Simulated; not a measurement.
## Optical response of a layer of MnS2 (model structure)

Aim: how much light one layer of MnS2 (model structure) absorbs, and at which energies. The structure is a model built here, which may or may not match a known phase.

Method: DFT, PBE+U, plane-wave PAW, default files, scalar-relativistic, independent-particle optical response without local fields.

Most raw output is cut from this account.

## 1. Set-up

The cell holds 3 atoms: 1 Mn and 2 S. Its edges and angles: a = 3.597 Å, b = 3.597 Å, c = 28.577 Å, α = 90.0°, β = 90.0°, γ = 60.0°. All O replaced by S in a single layer of MnO2. Vacuum lies along c. The height across the vacuum is the one that the program set for its solve, not the one typed.

## 2. Relaxation

The structure was built or cut out here, so it is relaxed before any spectrum is computed.

This step: DFT, PBE+U, plane-wave PAW, default files, scalar-relativistic, relaxation.

Input file input.yaml:

```yaml
crystal:
  lattice:
    - [3.59691489, 0.0, 0.0]
    - [1.79845744, 3.11501967, 0.0]
    - [0.0, 0.0, 17.89689073]
  atoms:
    - { symbol: Mn, position: [0.66666667, 0.66666667, 0.5], spin: 4.0 }
    - { symbol: S, position: [0.0, 0.0, 0.56672283] }
    - { symbol: S, position: [0.33333333, 0.33333333, 0.43327717] }
  periodic: [true, true, false]
magnetization:
  spin_polarized: true
kpoints:
  mp_grid: { grid: [9, 9, 1] }
scf:
  occupations: { method: fermi_dirac, width: 0.05 }
hamiltonian:
  xc: pbe
  pseudopotentials: { kind: paw }
  hubbard: [{ species: Mn, l: d, u_eff: 3.9 }]
output:
  forces: true
  stress: true
relax:
  f_tol: 0.02
  max_steps: 50
  cell: {}
```

Launch:

```bash
$ dft run input.yaml --threads 4 --pin off --max-ram 8192MiB --backend cpu --events-out ev --progress --plain --runs-dir out
```

The job ended after 12 s (4 threads of Intel Xeon 6975P-C (Granite Rapids), shared host; peak memory 0.79 GiB).

With the open boundary the program solves in a cell lengthened to 28.6 Å along the normal; volumes below are of that cell.

Relaxation path:

```
step  energy less that of the first step (eV)  largest force component (eV/Å)  volume (Å³)
   1                                   0.0000                          0.6209       320.18
   2                                  -0.0733                          0.0691       308.33
   3                                  -0.0763                          0.0595       305.52
   4                                  -0.0781                          0.0182       302.67
  5*                                  -0.0776                          0.0180       302.67
  5*                                  -0.0776                          0.0180       302.67
```

Relaxation steps marked * repeat the geometry before them on a plane-wave basis chosen anew for their cell, so energy and pressure can jump there.

The run keeps the 12 symmetry operations that it works with, so distortions that break them were not tested.

```
cell as run  before  after  change
      a (Å)   3.597  3.497  -2.8 %
      b (Å)   3.597  3.497  -2.8 %
```

The atoms that moved most (Å, along periodic axes as changes of fractional coordinates times the final cell, across vacuum about the mean position):

```
atom     dx     dy      dz  length
  S3  0.000  0.000  -0.113   0.113
  S2  0.000  0.000   0.113   0.113
```

Final coordinates:

```xyz
3
Lattice="3.4972 0.0000 0.0000 1.7486 3.0286 0.0000 0.0000 0.0000 28.5765" Properties=species:S:1:pos:R:3
Mn    3.4972    2.0191    8.9484
S     0.0000    0.0000   10.2559
S     1.7486    1.0095    7.6410
```

The relaxation ends with a largest force component of 0.018 eV/Å.

## 3. Ground state and bands

First the ground state: is it a metal or has it a gap?

This step: DFT, PBE+U, plane-wave PAW, default files, scalar-relativistic, ground state.

The cell differs from the one that the last finished run ended in (c 28.577 → 17.610 Å).

Input file input.yaml:

```yaml
crystal:
  lattice:
    - [3.4971771198, 2.8e-09, 0.0]
    - [1.7485885575, 3.0286442287, 0.0]
    - [0.0, 0.0, 17.61]
  atoms:
    - { symbol: Mn, position: [0.6666666667, 0.6666666667, 0.5], spin: 4.0 }
    - { symbol: S, position: [0.0, 0.0, 0.5742464833] }
    - { symbol: S, position: [0.3333333333, 0.3333333333, 0.4257535167] }
magnetization:
  spin_polarized: true
kpoints:
  mp_grid: { grid: [9, 9, 1] }
  band_path:
    path:
      - [0.0, 0.0, 0.0]
      - [0.0, -0.5, 0.0]
      - [0.33333333, -0.33333333, 0.0]
      - [0.0, 0.0, 0.0]
    npoints: 20
scf:
  occupations: { method: fermi_dirac, width: 0.05 }
  n_extra_bands: 9
hamiltonian:
  xc: pbe
  pseudopotentials: { kind: paw }
  hubbard: [{ species: Mn, l: d, u_eff: 3.9 }]
output:
  forces: true
  stress: true
  populations: true
  write_bands: true
  write_density: true
  write_potential: true
  elf: true
  volumetric_format: npy
```

Elapsed: 3.6 s, on 4 threads; peak memory 0.71 GiB; 13 s of CPU time.

This step gave:

* free energy: -5702.4439 eV
* Fermi energy: -1.804 eV
* gap by band count: 0.1569 eV
* magnetization: 3.000 μB
* absolute magnetization: 4.781 μB
* site moments: 3.612, -0.3242, -0.3242 μB
* electrons: 27
* symmetry operations: 12
* gap on the path: 0.1599 eV

There is a gap, 0.16 eV on the path, so no carriers' term is needed. The cell is left with forces up to 0.02 eV/Å after its relaxation.

Both spins together. Electronic bands along the path, in eV, zero at the Fermi level; v1 is the highest filled band, c1 the lowest empty one:

```
  point     v4     v3     v2     v1    c1    c2    c3    c4
      Γ  -0.42  -0.42  -0.04  -0.04  1.38  1.38  2.07  2.07
halfway  -1.32  -0.94  -0.85  -0.76  0.18  1.19  2.06  2.79
      M  -2.06  -1.99  -1.83  -1.67  0.83  1.15  1.89  2.63
halfway  -2.16  -2.04  -2.00  -1.74  0.51  0.78  2.33  2.52
      K  -2.41  -2.41  -2.04  -2.04  0.46  0.46  2.61  2.74
halfway  -1.81  -1.77  -1.00  -0.60  0.46  0.66  2.52  2.63
      Γ  -0.42  -0.42  -0.04  -0.04  1.38  1.38  2.07  2.07
```

Spin density in the ca plane at fractional y = 0.000, with atoms of S within 0.2 Å of it.

Values in units of 1e-2 e/Å³, 5 rows by 16 columns, each cell a mean:
```
 0.0  0.0  0.0  0.0  0.0  0.0 -0.4  0.2 -6.0 -6.1 -1.3  0.0  0.0  0.0  0.0  0.0
 0.0  0.0  0.0  0.0  0.0 -0.2 -1.5  1.7  2.9 -2.2 -0.4  0.0  0.0  0.0  0.0  0.0
 0.0  0.0  0.0  0.0  0.0 -0.3 -2.2  2.5  8.0 -0.1 -0.1  0.0  0.0  0.0  0.0  0.0
 0.0  0.0  0.0  0.0  0.0 -0.1 -1.1  1.2  0.3 -3.8 -0.6  0.0  0.0  0.0  0.0  0.0
 0.0  0.0  0.0  0.0  0.0  0.0 -0.3  0.0 -7.5 -5.0 -1.5  0.0  0.0  0.0  0.0  0.0
```
Atoms in or near the plane, at fractional coordinates: S at (0.57, 0.00).

Valence density in the ca plane at fractional y = 0.000, with atoms of S within 0.2 Å of it. It is the smooth field of the valence electrons, not physical close to the nuclei.

Values in units of 1e-1 e/Å³, 5 rows by 16 columns, each cell a mean:
```
0.0 0.0 0.0 0.0 0.0 0.1 0.5 1.0 6.0 8.8 1.8 0.0 0.0 0.0 0.0 0.0
0.0 0.0 0.0 0.0 0.0 0.2 2.0 2.8 2.9 3.1 0.5 0.0 0.0 0.0 0.0 0.0
0.0 0.0 0.0 0.0 0.0 0.3 3.2 4.5 2.3 1.0 0.2 0.0 0.0 0.0 0.0 0.0
0.0 0.0 0.0 0.0 0.0 0.2 1.4 2.1 3.7 5.1 0.7 0.0 0.0 0.0 0.0 0.0
0.0 0.0 0.0 0.0 0.0 0.1 0.4 0.8 6.4 8.1 2.1 0.0 0.0 0.0 0.0 0.0
```
Atoms in or near the plane, at fractional coordinates: S at (0.57, 0.00).

## 4. Spectrum

The spectrum is a sum over vertical transitions between filled and empty bands at the fixed density, so many empty bands are needed.

This step: DFT, PBE+U, plane-wave PAW, default files, scalar-relativistic, independent-particle optical response without local fields.

input.yaml, the sections that differ from step 3:

```yaml
kpoints:
  mp_grid: { grid: [9, 9, 1] }
scf:
  occupations: { method: gaussian, width: 0.02 }
output:
  optics:
    e_range: [0, 10]
    de: 0.05
    sigma: 0.1
    nscf_kmesh: { grid: [15, 15, 1] }
    bands: { spectra_wanted_up_to: 10 }
# crystal, magnetization, hamiltonian: as in step 3
```

It took 15 s on 4 threads; peak memory 1.2 GiB.

Read-outs, printed or worked out from the files:

| Property | Result |
| --- | --- |
| absolute magnetization | 4.773 μB |
| site moments | 3.608, -0.3223, -0.3223 μB |
| static polarisability along x | 12.65 Å |
| onset (0.5 % absorbance, or the direct gap if higher) | 0.6073 eV |
| strongest absorbance peak | 9.627 eV |
| peak absorbance | 12.59 % |
| least direct gap on the mesh | 0.6073 eV |
| bands summed | 37 |
| spectra valid up to | 15.27 eV |
| program's estimate of the k-sum error in Im epsilon | 0.05 % |
| electrons in the f-sum | 14.99 |

The absorbance of the free sheet, E ∥ x or y has structure finer than the step of the table below, so its rows give means over 0.25 eV, whole bins alone (the curve runs from 0 to 10 eV). Peaks (eV: height): 1.050: 10.1, 2.600: 7.74, 3.750: 11.8, 5.400: 8.01, 7.100: 9.04, 9.650: 12.5.

Table of absorbance of the free sheet, E ∥ x or y by photon energy; means over each step:

photon energy (eV), absorbance of the free sheet, E ∥ x or y (%) and a bar:
```
     0.25        0.0 
     0.50        0.9 ##
     0.75        6.9 ##################
     1.00        9.4 ########################
     1.25        7.6 ###################
     1.50        6.6 #################
     1.75        5.0 #############
     2.00        5.0 #############
     2.25        6.6 #################
     2.50        7.1 ##################
     2.75        6.8 #################
     3.00        5.5 ##############
     3.25        4.7 ############
     3.50        5.3 #############
     3.75       11.0 ############################
     4.00        9.7 #########################
     4.25        7.2 ##################
     4.50        7.1 ##################
     4.75        6.2 ################
     5.00        5.7 ###############
     5.25        7.1 ##################
     5.50        7.0 ##################
     5.75        5.4 ##############
     6.00        4.2 ###########
     6.25        2.8 #######
     6.50        3.0 ########
     6.75        3.1 ########
     7.00        7.2 ##################
     7.25        8.0 ####################
     7.50        6.7 #################
     7.75        6.8 #################
     8.00        7.8 ####################
     8.25        8.7 ######################
     8.50        9.3 ########################
     8.75       10.1 ##########################
     9.00       10.8 ###########################
     9.25       10.8 ###########################
     9.50       11.8 ##############################
     9.75       11.4 #############################
```

The Im polarisability per area, E ∥ x or y by photon energy; read off at these points:

photon energy (eV), Im polarisability per area, E ∥ x or y (Å) and a bar:
```
    0.250        0.0 
    0.500        0.9 ##
    0.750       17.2 #############################
    0.800       17.7 ##############################
    1.000       16.8 ############################
    1.250        9.7 ################
    1.500        7.7 #############
    1.750        4.7 ########
    2.000        4.0 #######
    2.250        5.3 #########
    2.500        4.9 ########
    2.750        4.1 #######
    3.000        3.0 #####
    3.250        2.4 ####
    3.500        2.1 ####
    3.750        5.6 ##########
    4.000        4.3 #######
    4.250        2.8 #####
    4.500        2.7 ####
    4.750        2.2 ####
    5.000        2.0 ###
    5.250        2.3 ####
    5.500        2.2 ####
    5.750        1.5 ###
    6.000        1.1 ##
    6.250        0.7 #
    6.500        0.8 #
    6.750        0.7 #
    7.000        1.9 ###
    7.250        1.9 ###
    7.500        1.5 ###
    7.750        1.5 ##
    8.000        1.7 ###
    8.250        1.8 ###
    8.500        1.9 ###
    8.750        2.0 ###
    9.000        2.1 ####
    9.250        2.1 ###
    9.500        2.2 ####
    9.600        2.4 ####
    9.750        2.1 ####
   10.000        1.8 ###
```

Re polarisability per area, E ∥ x or y against photon energy:

```
photon energy (eV)  Re polarisability per area, E ∥ x or y (Å)
              0.00                                        12.6
              0.25                                        13.5
              0.50                                        18.9
              0.75                                        16.1
              1.00                                        5.52
              1.25                                      -0.801
              1.50                                       -1.15
              1.75                                      -0.115
              2.00                                        1.40
              2.25                                        1.19
              2.50                                        1.01
              2.75                                      -0.479
              3.00                                      0.0164
              3.25                                       0.327
              3.50                                        2.08
              3.75                                        1.09
              4.00                                       -1.10
              4.25                                      -0.795
              4.50                                      -0.410
              4.75                                       -1.08
              5.00                                     -0.0729
              5.25                                     -0.0223
              5.50                                      -0.890
              5.75                                      -0.553
              6.00                                      -0.698
              6.25                                      -0.212
              6.50                                       0.297
              6.75                                       0.789
              7.00                                        1.33
              7.25                                       0.219
              7.50                                       0.322
              7.75                                       0.497
              8.00                                       0.542
              8.25                                       0.601
              8.50                                       0.492
              8.75                                       0.383
              9.00                                       0.124
              9.25                                      0.0482
              9.50                                      0.0181
              9.75                                      -0.610
             10.00                                      -0.318
```

## 5. Outcome

```yaml
gap_on_the_path: 0.160 eV
static_polarisability_along_x: 12.6 Å
onset_0p5_absorbance_or_the_direct_gap_if_higher: 0.607 eV
strongest_absorbance_peak: 9.63 eV
peak_absorbance: 12.6 %
```

At this level (PBE+U, independent particles) the MnS2 sheet has a static in-plane polarisability of 12.65 Å and absorbs 7.0 % of green light at normal incidence. Lines 0.1 eV wide carry a tail of absorption under the direct gap, past the threshold already at 0.51 eV. In the base run the highest peak of the absorbance is 12.6 % of normally incident light, at 9.63 eV (E ∥ x, up to 10 eV). Excitons and phonon-assisted transitions are missing, and so are local fields. In the base run ε includes the program's bounded estimate of what the bands above those summed add. The magnetic state comes from one start and need not be the lowest. In the base run the cell is 17.6 Å high, and the in-plane polarisability is (ε − 1) times that height over 4π; a run in another cell uses its own height.

[Logs are printed without paths, hosts, clocks, repeated set-up lines and the standing remarks that a program may print on its own settings, such as how far it seeks lower states.]

[Hosts, paths, dates, database ids (printed as entryN), source tags and the programs' standing remarks are cut or masked in the printed files.]
